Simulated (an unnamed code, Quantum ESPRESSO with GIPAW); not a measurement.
## 17O and 207Pb NMR of PbO (Litharge), calculated

The task is to compute the NMR parameters of PbO (Litharge) site by site.

Calculated with Quantum ESPRESSO with GIPAW 8.0dev (patched build); DFT, PBE, plane-wave PAW (pslibrary 1.0.0 recipes), scalar-relativistic, GIPAW; a patched development version of the program.

The database entry behind the starting cell differs from later determinations by our own check (an axis about 0.4 % long against later determinations), so it need not match the best structure at ambient conditions.

**1. Set-up**

The structure is tetragonal, space group P4/nmm (No. 129). Conventional cell: a = 3.990 Å, b = 3.990 Å, c = 5.010 Å, α = 90.00°, β = 90.00°, γ = 90.00°. Nearest to Pb lie 4 O at 2.33 Å. O has 4 Pb at 2.33 Å nearest. Farther neighbours and most contacts between anions are not listed.

The cell is an entry of the Crystallography Open Database; it need not be the form that is stable at ambient conditions.

This structure had its atoms relaxed beforehand (DFT, PBE, plane-wave PAW (pslibrary 1.0.0 recipes), Quantum ESPRESSO with GIPAW), starting from the database entry, since shieldings follow bond lengths closely.

**2. Ground state**

First the ground state. The response equations take the occupied wavefunctions as exact, so conv_thr is set much tighter than for an energy. No empty states are asked for: the response is solved without them. The mesh has a spacing of 0.15 Å⁻¹ at most. The PAW files were made with ld1.x from the pslibrary 1.0.0 recipes, with GIPAW reconstruction switched on.

Input file scf.in:

```
&control
  calculation = 'scf'
  prefix = 'x'
  outdir = './tmp/'
  pseudo_dir = './'
/
&system
  ibrav = 0
  nat = 4
  ntyp = 2
  ecutwfc = 55
  ecutrho = 330
  nbnd = 20
/
&electrons
  conv_thr = 1.0d-10
  mixing_beta = 0.7
  electron_maxstep = 100
/
ATOMIC_SPECIES
  Pb 207.200 Pb.pbe-dn-kjpaw_psl.1.0.0-gipaw.UPF
  O 15.999 O.pbe-n-kjpaw_psl.1.0.0-gipaw.UPF
CELL_PARAMETERS angstrom
  3.99000000 0.00000000 0.00000000
  0.00000000 3.99000000 0.00000000
  0.00000000 0.00000000 5.01000000
ATOMIC_POSITIONS crystal
  Pb 0.50000000 0.00000000 0.75923434
  Pb 0.00000000 0.50000000 0.24076566
  O 0.50000000 0.50000000 0.00000000
  O 0.00000000 0.00000000 0.00000000
K_POINTS automatic
  11 11 9 1 1 1
```

Command:

```console
mpirun -np 4 pw.x -nk 4 -in scf.in > scf.out
```

The log of the run:

```text
using ibrav=0 with symmetry is DISCOURAGED, use correct ibrav instead

     bravais-lattice index     =            0
     lattice parameter (alat)  =       7.5400  a.u.
     unit-cell volume          =     538.2451 (a.u.)^3
     number of atoms/cell      =            4
     number of atomic types    =            2
     number of electrons       =        40.00
     number of Kohn-Sham states=           20
     kinetic-energy cutoff     =      55.0000  Ry
     charge density cutoff     =     330.0000  Ry
     scf convergence threshold =      1.0E-10
     mixing beta               =       0.7000
     number of iterations used =            8  plain     mixing
     Exchange-correlation= SLA-PW-PBX-PBC
                           (   1   4   3   4   0   0   0)
[...]
Pb               14.00   207.20000     Pb( 1.00)
     O                 6.00    15.99900     O ( 1.00)

     16 Sym. Ops., with inversion, found ( 8 have fractional translation)
[...]
number of k points=   105

     Number of k-points >= 100: set verbosity='high' to print them.

     Dense  grid:    54399 G-vectors     FFT dimensions: (  48,  48,  60)

     Smooth grid:    29681 G-vectors     FFT dimensions: (  36,  36,  45)

     Check: negative core charge=   -0.000002

     Initial potential from superposition of free atoms

     starting charge      39.9953, renormalised to      40.0000
     Starting wfcs are   26 randomized atomic wfcs

     Self-consistent Calculation

     iteration #  1     ecut=    55.00 Ry     beta= 0.70
     Davidson diagonalization with overlap
     ethr =  1.00E-02,  avg # of iterations =  1.0

     total energy              =   -1823.47518590 Ry
     estimated scf accuracy    <       1.53989859 Ry

     iteration #  2     ecut=    55.00 Ry     beta= 0.70
     Davidson diagonalization with overlap
     ethr =  3.85E-03,  avg # of iterations =  8.3

     total energy              =   -1823.49587706 Ry
     estimated scf accuracy    <       5.95859557 Ry

     iteration #  3     ecut=    55.00 Ry     beta= 0.70
     Davidson diagonalization with overlap
     ethr =  3.85E-03,  avg # of iterations =  6.3

     total energy              =   -1824.33088410 Ry
     estimated scf accuracy    <       0.09360739 Ry

[...]
total energy              =   -1824.42814019 Ry
[...]
iteration # 34     ecut=    55.00 Ry     beta= 0.70
     Davidson diagonalization with overlap
     ethr =  9.58E-13,  avg # of iterations =  3.5

     total energy              =   -1824.42814019 Ry
     estimated scf accuracy    <          1.5E-10 Ry

     iteration # 35     ecut=    55.00 Ry     beta= 0.70
     Davidson diagonalization with overlap
     ethr =  3.69E-13,  avg # of iterations =  5.3

     End of self-consistent calculation
     [one-electron energies left out]

!    total energy              =   -1824.42814019 Ry
     total all-electron energy =    -83829.178696 Ry
     estimated scf accuracy    <          1.1E-11 Ry

     The total energy is the sum of the following terms:
     one-electron contribution =    -100.97238325 Ry
     hartree contribution      =      84.63287483 Ry
     xc contribution           =     -80.18635092 Ry
     ewald contribution        =    -227.33310798 Ry
     one-center paw contrib.   =   -1500.56917287 Ry

     convergence has been achieved in  35 iterations
[...]
JOB DONE.
```

It converged in 35 cycles to an estimated accuracy of 1e-11 Ry, on 105 irreducible k-points.

**3. Magnetic response**

The job finds the current that a weak uniform field induces (applied as a long wave, q_gipaw) and the field that this current makes at each nucleus. On atoms with p or d valence electrons much of the paramagnetic part arises close to the nucleus, where the PAW partial waves rebuild the true states. pawproj makes the reconstruction use the PAW data sets' own projectors.

Input file nmr.in:

```
&inputgipaw
  job = 'nmr'
  prefix = 'x'
  tmp_dir = './tmp/'
  restart_mode = 'from_scratch'
  verbosity = 'low'
  q_gipaw = 0.01
  spline_ps = .true.
  conv_threshold = 1.0d-11
  use_nmr_macroscopic_shape = .false.
  pawproj(1) = .true.
  pawproj(2) = .true.
/
```

Command:

```console
mpirun -np 4 gipaw.x -in nmr.in > nmr.out
```

The log of the run:

```text
[banner, memory and clock lines left out]
[a note of our patched build left out]

     Parallelizing q-star over 1 images

     IMPORTANT: XC functional enforced from input :
     Exchange-correlation= PBE
                           (   1   4   3   4   0   0   0)
     Any further DFT definition will be discarded
     Please, verify this is what you really want

     Check: negative core charge=   -0.000002
[...]
alpha_pv=     36.4245 eV

     spline_ps is .false., expect some extrapolation errors

     q-space interpolation up to    66.00 Rydberg

     GIPAW job: nmr
     NMR macroscopic correction: no
[...]
Computing the magnetic susceptibility     isolve=0    ethr=  0.1000E-10
     Starting from scratch
     k-point #    1 of   105      pool #  1
[...]
End of magnetic susceptibility calculation

     f-sum rule (1st term):
           -38.4022          0.0000          0.0000
             0.0000        -38.4022          0.0000
             0.0000          0.0000        -38.3983

     f-sum rule (2nd term):
            -0.3206          0.0000          0.0000
             0.0000         -0.3206          0.0000
             0.0000          0.0000         -0.3244

     f-sum rule (should be   -38.7212):
           -38.7228          0.0000          0.0000
             0.0000        -38.7228          0.0000
             0.0000          0.0000        -38.7227

[... susceptibilities left out ...]
     Contributions to the NMR chemical shifts: -------------------------------

     Macroscopic shape contribution in ppm:                    0.00
             0.0000          0.0000          0.0000
             0.0000          0.0000          0.0000
             0.0000          0.0000          0.0000

     Core contribution in ppm:

     Atom  1  Pb  pos: (  0.500000  0.000000  0.953324)  core sigma:       11076.09
     Atom  2  Pb  pos: (  0.000000  0.500000  0.302315)  core sigma:       11076.09
     Atom  3  O   pos: (  0.500000  0.500000  0.000000)  core sigma:         271.07
     Atom  4  O   pos: (  0.000000  0.000000  0.000000)  core sigma:         271.07

     Bare contribution in ppm:

     Atom  1  Pb  pos: (  0.500000  0.000000  0.953324)  bare sigma:         119.94
[...]
Atom  2  Pb  pos: (  0.000000  0.500000  0.302315)  bare sigma:         119.94
[...]
Atom  3  O   pos: (  0.500000  0.500000  0.000000)  bare sigma:         -43.97
[...]
Atom  4  O   pos: (  0.000000  0.000000  0.000000)  bare sigma:         -43.97
[...]
Diamagnetic contribution in ppm:

     Atom  1  Pb  pos: (  0.500000  0.000000  0.953324)  dia sigma:          37.14
[...]
Atom  2  Pb  pos: (  0.000000  0.500000  0.302315)  dia sigma:          37.14
[...]
Atom  3  O   pos: (  0.500000  0.500000  0.000000)  dia sigma:          16.69
[...]
Atom  4  O   pos: (  0.000000  0.000000  0.000000)  dia sigma:          16.69
[...]
Paramagnetic contribution in ppm:

     Atom  1  Pb  pos: (  0.500000  0.000000  0.953324)  para sigma:       -3186.62
[...]
Atom  2  Pb  pos: (  0.000000  0.500000  0.302315)  para sigma:       -3186.62
[...]
Atom  3  O   pos: (  0.500000  0.500000  0.000000)  para sigma:        -135.22
[...]
Atom  4  O   pos: (  0.000000  0.000000  0.000000)  para sigma:        -135.22
[...]
Paramagnetic US occ-occ contribution in ppm:

     Atom  1  Pb  pos: (  0.500000  0.000000  0.953324)  para_oo sigma:          -7.11
[...]
Atom  2  Pb  pos: (  0.000000  0.500000  0.302315)  para_oo sigma:          -7.11
[...]
Atom  3  O   pos: (  0.500000  0.500000  0.000000)  para_oo sigma:           0.01
[...]
Atom  4  O   pos: (  0.000000  0.000000  0.000000)  para_oo sigma:           0.01
[...]
Paramagnetic US L_R Q_R contribution in ppm:

     Atom  1  Pb  pos: (  0.500000  0.000000  0.953324)  para_lq sigma:       -2169.62
[...]
Atom  2  Pb  pos: (  0.000000  0.500000  0.302315)  para_lq sigma:       -2169.62
[...]
Atom  3  O   pos: (  0.500000  0.500000  0.000000)  para_lq sigma:        -233.69
[...]
Atom  4  O   pos: (  0.000000  0.000000  0.000000)  para_lq sigma:        -233.69
[...]
Total NMR chemical shifts in ppm: ---------------------------------------
     (adopting the Simpson convention for anisotropy and asymmetry)-----------

     Atom  1  Pb  pos: (  0.500000  0.000000  0.953324)  Total sigma:        5869.82
          5496.8697          0.0000         -0.0000
             0.0000       5496.8697         -0.0000
            -0.0000         -0.0000       6615.7118

     Pb      1    anisotropy:   1118.84    eta:    0.0000
[...]
Atom  2  Pb  pos: (  0.000000  0.500000  0.302315)  Total sigma:        5869.82
[... its tensor is left out ...]
     Atom  3  O   pos: (  0.500000  0.500000  0.000000)  Total sigma:        -125.10
          -115.3053          0.0000         -0.0000
             0.0000       -115.3053         -0.0000
             0.0000         -0.0000       -144.6812

     O       3    anisotropy:    -29.38    eta:    0.0000
[...]
Atom  4  O   pos: (  0.000000  0.000000  0.000000)  Total sigma:        -125.10
[... its tensor is left out ...]
```

The f-sum rule is met to 0.0016 of 38.7 (0.004 %). Converged shieldings require that this miss be small, but a small miss does not prove them.

From the symmetric part of each tensor, with principal values σ11 ≤ σ22 ≤ σ33: σ_iso is their mean, the span is σ33 − σ11 and the skew 3(σ_iso − σ22)/span. (gipaw.x prints an anisotropy in another convention.)

```csv
site,atom no.,atoms in cell,σ_iso (ppm),span (ppm),skew
Pb,1,2,5870,1119,1.00
O,3,2,-125.1,29.4,-1.00
```

The macroscopic shape term is switched off. For a spherical sample the valence susceptibility of this run would add about 9 ppm to every site, a rough estimate, since the susceptibility converges slowly and lacks part of the PAW terms. Differences within the crystal don't depend on it, but shieldings of different compounds can't be compared to better than a few ppm without it.

An axis of order three or more runs through Pb and O, so two principal values coincide and the skew is ±1. In this run the largest span among the lighter atoms is that of O (site symmetry -4m2), with principal values -144.7, -115.3 and -115.3 ppm.

How the isotropic values are made up (ppm). The core part is that of the free atom's core; bare is the current of the smooth valence states; the last two are what the PAW spheres add to the diamagnetic and the paramagnetic current:

```
site     core   bare  reconstruction, dia  reconstruction, para
  Pb  11076.1  119.9                 37.1               -5363.3
   O    271.1  -44.0                 16.7                -368.9
```

**4. Field gradients**

17O has a quadrupole moment, which couples to the field gradient and broadens the lines. The gradient is a property of the ground-state density and needs no response; it is taken from a second code that counts the whole PAW charge. C_Q = eQV_zz/h, with Q = -0.02558 barn for 17O.

This step: DFT, PBE, plane-wave PAW, default files (PAW set soft_2), scalar-relativistic, field gradients (unnamed code), on the same atoms.

Input file input.yaml:

```yaml
crystal:
  lattice:
    - [3.99, 0.0, 0.0]
    - [0.0, 3.99, 0.0]
    - [0.0, 0.0, 5.01]
  atoms:
    - { symbol: Pb, position: [0.5, 0.0, 0.7592343449] }
    - { symbol: Pb, position: [0.0, 0.5, 0.2407656551] }
    - { symbol: O, position: [0.5, 0.5, 0.0] }
    - { symbol: O, position: [0.0, 0.0, 0.0] }
kpoints:
  mp_grid: { grid: [11, 11, 9] }
scf:
  occupations: { method: fixed }
hamiltonian:
  xc: pbe
  pseudopotentials: { kind: paw, frozen_core: stored }
output:
  forces: false
  stress: false
  efg: { quadrupole_moments_barn: { O: -0.02558 } }
```

Command:

```console
dft run input.yaml --threads 4 --pin off --max-ram 8192MiB --backend cpu --events-out ev --progress --plain --runs-dir out
```

The log of the run:

```text
[... set-up, SCF cycles and energies left out ...]
--- PAW observables at the nuclei: V_zz in 10²¹ V/m², potentials from the cell's mean, atoms counted from 1 ---
  atom   1  Pb V_zz =   -22.717350   η = 0.0000   by run symmetry: allowed
  atom   2  Pb V_zz =   -22.717350   η = 0.0000   by run symmetry: allowed
  atom   3  O  V_zz =    +0.116635   η = 0.0000   by run symmetry: allowed   C_q = -0.0721 MHz
  atom   4  O  V_zz =    +0.116635   η = 0.0000   by run symmetry: allowed   C_q = -0.0721 MHz
[the lines on potentials at the nuclei are left out]
```

Elapsed: 3.2 s, on 4 threads; peak memory 0.46 GiB; 9.3 s of CPU time.

Among nuclei of half-integer spin the second-order effect is largest for 17O on O (spin 5/2, C_Q -0.07 MHz): at 9.4 T it moves the centre of gravity of the MAS line by -0.011 ppm from δ_iso, and by a quarter of that at twice the field, by δ_Q = −(3/40)(C_Q/ν0)²(1 + η²/3)[I(I+1) − 3/4]/[I²(2I−1)²] × 10⁶ ppm with ν0 = 54.3 MHz.

**5. Sites, surroundings and shifts**

Covalently bonded atoms count as neighbours within 1.18 times the sum of their radii. Otherwise a cation's neighbours lie within 1.2 times its shortest bond (1.3 for large cations, each anion's radius taken off where they differ), and an anion's are the cations that count it.

```csv
site,atom no.,atoms in cell,surroundings,bonds (Å),σ_iso (ppm),C_Q (MHz),η_Q
Pb,1,2,PbO4,2.331,5870,-,-
O,3,2,bound to Pb4,2.331,-125.1,-0.07,0.00
```

Simulated spectrum: 207Pb MAS at 10 kHz, 23.5 T (212.3 MHz), lines broadened by 3.3 ppm; the axis counts ppm from the isotropic position of Pb, as −Δσ; rigid lattice, with dipolar and J couplings left out. Lines over 1.5 % of the strongest (ppm: area): 518: 0.02, 471: 0.05, 424: 0.15, 377: 0.50, 330: 1.00, 283: 0.96, 236: 0.70, 188: 0.44, 141: 0.21, 94: 0.28, 47: 0.43, 0: 0.36, -47: 0.25, -94: 0.21, -141: 0.33, -188: 0.27, -236: 0.17, -283: 0.28, -330: 0.19, -377: 0.28, -424: 0.16, -471: 0.18, -518: 0.21, -565: 0.25, -612: 0.23, -659: 0.16, -707: 0.10, -754: 0.05, -801: 0.02. Spinning sidebands lie 47.1 ppm apart.

**6. What the settings change**

Each row names what was changed: the structure as given shows what the relaxation did; another cutoff tests the basis; another mesh tests the sampling of the zone.

Changes of σ_iso (ppm) against the run above (PBE, cutoffs 55 and 330 Ry, mesh 11×11×9). A run is marked as doubtful where the f-sum miss passes 0.015 electrons, or that much for each three atoms in larger cells (with Tl, Pb, Hg, Bi or Sn a third of that, or a mesh spacing over 0.26 Å⁻¹), or where the susceptibility is unphysically large.

```
                           run  f-sum miss     Pb     O
            structure as given      0.0016   +3.2  +2.1
cutoffs 40 and 330 Ry (marked)       0.053  +17.9  +1.3
mesh 7×7×6 (coarse on purpose)      0.0042   -0.5  -2.1
```

The largest move is +17.9 ppm, on Pb, from cutoffs 40 and 330 Ry.

**7. Outcome**

```yaml
17o_shielding_without_shape_term: -125.1 ppm
17o_size_of_c_q: 0.07 MHz
207pb_shielding_without_shape_term: 5870 ppm
```

**Reading.** 17O has one site (bound to Pb4), with isotropic shielding -125.1 ppm (shape term left out) and C_Q -0.07 MHz. A shift needs a reference, δ = σ_ref − σ, fixed on measured compounds; for 17O of this kind at this level too few were at hand, or they scattered too widely about a line, so none is given. A finer mesh and a higher cutoff were not carried through on these files. The cheaper run with mesh 7×7×6 is off by 2.1 ppm on O. Spin-orbit coupling is missing, which matters for Pb and for the light atoms bound to such centres. The scalar-relativistic files are used with non-relativistic response operators, which weighs most on the heavy atoms' own shieldings. This build of gipaw.x prints that it is not audited and that its numbers are no references by themselves. It also reports spline_ps as false although the input sets it; why was not traced. Without spin-orbit coupling, gradients at and beside the heavy atoms are unsure. pw.x warned of eigenvalues not converged in some cycles of 1 ground-state run, which then met the threshold.

[Banner, clock, file and message-heading lines were taken out of the pw.x and gipaw.x logs.]

[Logs are printed without paths, hosts, clocks, repeated set-up lines and the standing remarks that a program may print on its own settings, such as how far it seeks lower states.]

[Hosts, paths, dates, database ids (printed as entryN), source tags and the programs' standing remarks are cut or masked in the printed files.]

[Where no reference line passes its bar on scatter, no shift is given, so a measured shift of this compound may stand uncompared.]
